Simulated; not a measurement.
# Collinear magnetic orders of KFeSe2, part 2 of 3

Does KFeSe2 prefer parallel or opposed moments?

Plane-wave spin-polarised DFT; first run at PBEsol with U = 4.5 eV on Fe d; each input names its own settings.

So far. Step 2 (Order 1, typed as ferro ++): The run ends ferromagnetic, with moments up to 2.98 μB.

## (3) Start 2: antiferro +−

Level of this step: PBEsol with U = 4.5 eV on Fe d; plane-wave spin-polarised DFT, collinear, default PAW files, self-consistent single point.

Now an order with opposed moments, at the same cutoff and smearing.

To compare like with like, the orbital state of the lowest run so far is carried over.

File input.yaml:

```yaml
crystal:
  lattice:
    - [3.6671331663, -5.7406638572, 0.0]
    - [3.6671331663, 5.7406638572, 0.0]
    - [-2.1139995047, 0.0, 5.1313743745]
  atoms:
    - { symbol: K, position: [0.36309222, 0.63690778, 0.75] }
    - { symbol: K, position: [0.63690778, 0.36309222, 0.25] }
    - { symbol: Fe, position: [0.99613076, 0.00386924, 0.75], spin: 4.0 }
    - { symbol: Fe, position: [0.00386924, 0.99613076, 0.25], spin: -4.0 }
    - { symbol: Se, position: [0.0851529, 0.31419707, 0.10530525] }
    - { symbol: Se, position: [0.68580293, 0.9148471, 0.39469475] }
    - { symbol: Se, position: [0.9148471, 0.68580293, 0.89469475] }
    - { symbol: Se, position: [0.31419707, 0.0851529, 0.60530525] }
magnetization:
  spin_polarized: true
kpoints:
  mp_grid: { grid: [6, 6, 6] }
hamiltonian:
  xc: pbesol
  hubbard:
    occupation_matrices:
      a2_more:
        matrix:
          - [0.9677, 0.0117, 0.0006, 0.0071, -0.0068]
          - [0.0117, 0.9794, 0.0031, -0.0082, -0.0027]
          - [0.0006, 0.0031, 0.9657, 0.0012, 0.0076]
          - [0.0071, -0.0082, 0.0012, 0.9913, -0.0002]
          - [-0.0068, -0.0027, 0.0076, -0.0002, 0.9453]
      a2_less:
        matrix:
          - [0.512, 0.2178, -0.0773, 0.0172, 0.1511]
          - [0.2178, 0.3271, -0.0419, 0.0577, 0.1289]
          - [-0.0773, -0.0419, 0.2426, -0.0044, -0.1548]
          - [0.0172, 0.0577, -0.0044, 0.1008, 0.0265]
          - [0.1511, 0.1289, -0.1548, 0.0265, 0.5762]
      a3_more:
        matrix:
          - [0.9677, 0.0117, -0.0006, 0.0071, 0.0068]
          - [0.0117, 0.9794, -0.0031, -0.0082, 0.0027]
          - [-0.0006, -0.0031, 0.9657, -0.0012, 0.0076]
          - [0.0071, -0.0082, -0.0012, 0.9913, 0.0002]
          - [0.0068, 0.0027, 0.0076, 0.0002, 0.9453]
      a3_less:
        matrix:
          - [0.512, 0.2178, 0.0773, 0.0172, -0.1511]
          - [0.2178, 0.3271, 0.0419, 0.0577, -0.1289]
          - [0.0773, 0.0419, 0.2426, 0.0044, -0.1548]
          - [0.0172, 0.0577, 0.0044, 0.1008, -0.0265]
          - [-0.1511, -0.1289, -0.1548, -0.0265, 0.5762]
    sites:
      - { site: 2, l: d, u_eff: 4.5, starting_ns: [{ spin: up, occupation_matrix: a2_more }, { spin: down, occupation_matrix: a2_less }] }
      - { site: 3, l: d, u_eff: 4.5, starting_ns: [{ spin: up, occupation_matrix: a3_less }, { spin: down, occupation_matrix: a3_more }] }
    projectors: ortho-atomic
scf:
  occupations: { method: fermi_dirac, width: 0.1 }
  lower_state_search: "off"
checkpoint:
  write: ground.run
  compress: false
  write_wavefunctions: false
  write_every: 100000
output:
  write_density: true
  write_potential: true
  elf: true
  volumetric_format: npy
```

Started as:

```
$ dft run input.yaml --threads 4 --pin off --max-ram 8192MiB --backend cpu --events-out ev --progress --plain --runs-dir out
```

Numbers of over 12 decimals in the logs are rounded to 6 here.

The program printed:

```text
Warning: crystal.symmetry: narrowed to the stabiliser of the occupation matrices — unitary ops 2 → 1, anti-unitary 2 → 1; lowered by the specified shells (site 2, l: d), (site 3, l: d); largest admitted image defect 1.3e-15, smallest excluded 3.0e-1 — at a splitting's scale: the group the occupation matrices' own texture admits
[...]
Crystal: 8 atoms, lattice volume = 216.049 Å³
Basis set: ecut = 420 eV, 4221 PW (Γ)
Bands: 74, of which v1, the nominal top of the filled ones, is band 57 counted from 1 (56 counted from 0)
Symmetry: 1 space group operations
k-points: 112 of 216 (time reversal used)
[...]
Starting moments: Σ|m| = 8 μB on 2 of 8 sites
[...]
SCF iter   1: F=—  HF=-33630.665584 eV  |F-HF|=—  |Δ(HF+E_count)|=         —  Δρ=8.29e-2 (↑8.29e-2 ↓8.29e-2)  dr2=4.68e1  dr2_m=5.69e0  M=0.000 μB ∫|m|=4.894 μB  β_m=0.30  ethr=3.10e-3  ⟨swp⟩=6.0  Hψ=62554  notcnv=0  defer=1104
[...]
SCF iter   2: F=—  HF=-33627.927937 eV  |F-HF|=—  |Δ(HF+E_count)|=    2.74e0  Δρ=3.73e-2 (↑3.73e-2 ↓3.73e-2)  dr2=9.32e0  dr2_m=2.62e-1  M=0.000 μB ∫|m|=7.666 μB  β_m=1.00  ethr=3.10e-3  ⟨swp⟩=4.0  Hψ=37384  notcnv=0  defer=1464
[...]
spin=Collinear: Resta preconditioning applied to the charge; magnetization (m = ρ↑ − ρ↓) channel mixes plain (no charge-response kernel on spin).
SCF iter   3: F=—  HF=-33626.787101 eV  |F-HF|=—  |Δ(HF+E_count)|=    1.14e0  Δρ=1.59e-2 (↑1.59e-2 ↓1.59e-2)  dr2=2.25e0  dr2_m=6.73e-3  M=-0.000 μB ∫|m|=7.571 μB  β_m=0.30  ethr=3.10e-3  ⟨swp⟩=3.0  Hψ=35265  notcnv=0  defer=1412
[...]
SCF iter  32: F=-33626.842062 eV  HF=-33626.842062 eV  |F-HF|=2.62e-9  |Δ(HF+E_count)|=   7.81e-9  Δρ=1.03e-6 (↑6.93e-7 ↓1.03e-6)  dr2=4.34e-9  dr2_m=6.21e-10  M=0.000 μB ∫|m|=7.517 μB  ethr=8.77e-11  ⟨swp⟩=11.3  Hψ=56660  notcnv=0
WARN: hamiltonian.hubbard: on 2 of 4 specified blocks the occupation matrix of this SCF's result fails the test of the specified filling. At site 2 ↓ (sites count from 0 in the list of atoms of the cell that this SCF solves) the least filled combination of the orbitals specified full has occupation 0.300, and the fullest combination of the orbitals specified empty has occupation 0.444; the filling counts as kept wher [...]
SCF 1 converged in 32 iterations: F = -33626.842062 eV  dr2 = 4.34e-9
[...]
SCF converged after 32 iterations
Magnetization: 0.0000 μB (57.0000 up, 57.0000 down)
Absolute magnetization: 7.5304 μB (∫|ρ↑−ρ↓|, with the PAW one-centre terms)
[...]
Per-site moments (μB) at R_I (Å): [(-0.0020295, 1.411888), (0.00202942, 1.411888), (3.327507, 0.962723), (-3.327503, 0.962723), (-0.00324818, 0.962723), (-0.00325152, 0.962723), (0.00325049, 0.962723), (0.00324713, 0.962723)]
Free energy (F): -33626.842062 eV
[...]
Internal energy: -33626.837642 eV  (E = F + TS)
E sigma→0 (E₀):  -33626.839852 eV
Entropy (-TS):   -0.004420 eV (-0.552 meV/atom)
Fermi energy:    6.539049 eV
[...]
--- Specified on-site occupations, and those of the state reported ---
  electrons in the specified blocks: 13.2162 specified, 12.9861 found
  site 2 (l=d) ↓: largest change of an orbital's occupation 0.6109; electrons 1.7587 specified, 1.5582 found; spectral distance 0.4296
  site 3 (l=d) ↑: largest change of an orbital's occupation 0.6109; electrons 1.7587 specified, 1.5582 found; spectral distance 0.4296
[...]
--- Band table (eV; the first three rows and the last of 224) ---
  k-point 0 ↑: bands = [... 53 lower, 4.7629, 5.1660, 5.2125, 5.7952, 7.5343, 7.8550, 7.8565, 7.9750, ... 13 higher]
  k-point 1 ↑: bands = [... 53 lower, 4.6805, 5.1962, 5.5294, 5.7092, 7.3759, 7.7197, 7.7920, 8.0058, ... 13 higher]
  k-point 2 ↑: bands = [... 53 lower, 4.6576, 5.2697, 5.5339, 6.0282, 7.3692, 7.5640, 7.6733, 8.0523, ... 13 higher]
  k-point 111 ↓: bands = [... 53 lower, 4.9039, 5.2637, 5.6024, 5.9240, 7.1009, 7.3788, 7.7311, 8.2131, ... 13 higher]
Occupation matrices written to <dir>
```

Wall time 2.2 min (4 threads of Intel Xeon 6975P-C (Granite Rapids), shared host); peak memory 2.9 GiB.

Site moment by atom:

```
atom  site moment (μB)
  K1              0.00
  K2              0.00
 Fe3              3.33
 Fe4             -3.33
 Se5              0.00
 Se6              0.00
 Se7              0.00
 Se8              0.00
```

The program warns that the typed orbital occupations were not kept in this run.

The run ends antiferromagnetic, with moments up to 3.33 μB, 70.0 meV an atom below the first run in free energy.

Spin density in the bc plane of the conventional cell at fractional x = 0.500, with atoms of K and Fe within 0.2 Å of it.

Ten even steps from '_' (-6.7 e/Å³) to '@' (6.2 e/Å³), each cell a mean:
```
++++++++++++++++++++++++++++++++++++++++++++++++++++++++++++++++
++++++++++++++++++++++++++++++====++++++++++++++++++++++++++++++
++++++++++++++++++++++++++++==--::==++++++++++++++++++++++++++++
++++++++++++++++++++++++++++==____--==++++++++++++++++++++++++++
++++++++++++++++++++++++++++==--::==++++++++++++++++++++++++++++
++++++++++++++++++++++++++++++====++++++++++++++++++++++++++++++
++++++++++++++++++++++++++++++++++++++++++++++++++++++++++++++++
++++++++++++++++++++++++++++++++++++++++++++++++++++++++++++++++
++++++++++++++++++++++++++++++++++++++++++++++++++++++++++++++++
++++++++++++++++++++++++++++++++**++++++++++++++++++++++++++++++
++++++++++++++++++++++++++++++##@@##++++++++++++++++++++++++++++
++++++++++++++++++++++++++++++%%@@##++++++++++++++++++++++++++++
++++++++++++++++++++++++++++++++**++++++++++++++++++++++++++++++
++++++++++++++++++++++++++++++++++++++++++++++++++++++++++++++++
++++++++++++++++++++++++++++++++++++++++++++++++++++++++++++++++
```
Columns run along b (11.5 Å), rows up along c (5.5 Å), edges of the conventional cell, whose origin can differ from the input's. Atoms in or near the plane, at fractional coordinates: K at (0.14, 0.25), K at (0.86, 0.75), Fe at (0.50, 0.25), Fe at (0.50, 0.75).

Valence density in the bc plane of the conventional cell at fractional x = 0.500, with atoms of K and Fe within 0.2 Å of it. It is the smooth field of the valence electrons, not physical close to the nuclei.

Ten steps, logarithmic in the rise over the least value, from '0' (0 e/Å³) to '9' (27 e/Å³), each cell a mean:
```
00000000000011111111100000011000
00000000000011244211000001233200
00000000000001578521000002455420
00000000000002699721000003565420
00000000000001588621000002455420
00000000000011244211000001343210
00000000000011111111100000111000
00000000000011111111100000000000
00022210000011122111000000000000
00245431000001256521000000000000
01355541000001489731000000000000
01356541000001589731000000000000
00245431000001356521000000000000
00122210000011122211000000000000
00000000000011111111100000000000
```
Columns run along b (11.5 Å), rows up along c (5.5 Å), edges of the conventional cell, whose origin can differ from the input's. Atoms in or near the plane, at fractional coordinates: K at (0.14, 0.25), K at (0.86, 0.75), Fe at (0.50, 0.25), Fe at (0.50, 0.75).

ELF in the bc plane of the conventional cell at fractional x = 0.500, with atoms of K and Fe within 0.2 Å of it. It is the smooth field of the valence electrons, not physical close to the nuclei.

Ten even steps from '0' (0.01) to '9' (0.86), each cell a mean:
```
00000000146665321246665101355300
00000000024543222224543015899840
00000000001221367412221028999971
00000000000111489621110039978982
00000000001221377412221028999971
00000000024442223224543015999840
00000000146665321246665101455310
00012100146765422356775200000000
01478751025654211235654200000000
03899984013332245322332000000000
05998996001121379621110000000000
05998996001111379621110000000000
03899994012332245322332000000000
01478851025654211235554100000000
00012200146765422356775200000000
```
Columns run along b (11.5 Å), rows up along c (5.5 Å), edges of the conventional cell, whose origin can differ from the input's. Atoms in or near the plane, at fractional coordinates: K at (0.14, 0.25), K at (0.86, 0.75), Fe at (0.50, 0.25), Fe at (0.50, 0.75).

[end of part 2 of 3]

[Logs and program files are shortened in this print: banners, set-up blocks, solver, clock and traceback lines can be left out without a mark of their own.]

[Logs are printed without paths, hosts, clocks, repeated set-up lines and the standing remarks that a program may print on its own settings, such as how far it seeks lower states.]

[Hosts, paths, dates, database ids (printed as entryN), source tags and the programs' standing remarks are cut or masked in the printed files.]

[Where a cell is said to come from a database of computed structures, the database is the Materials Project.]
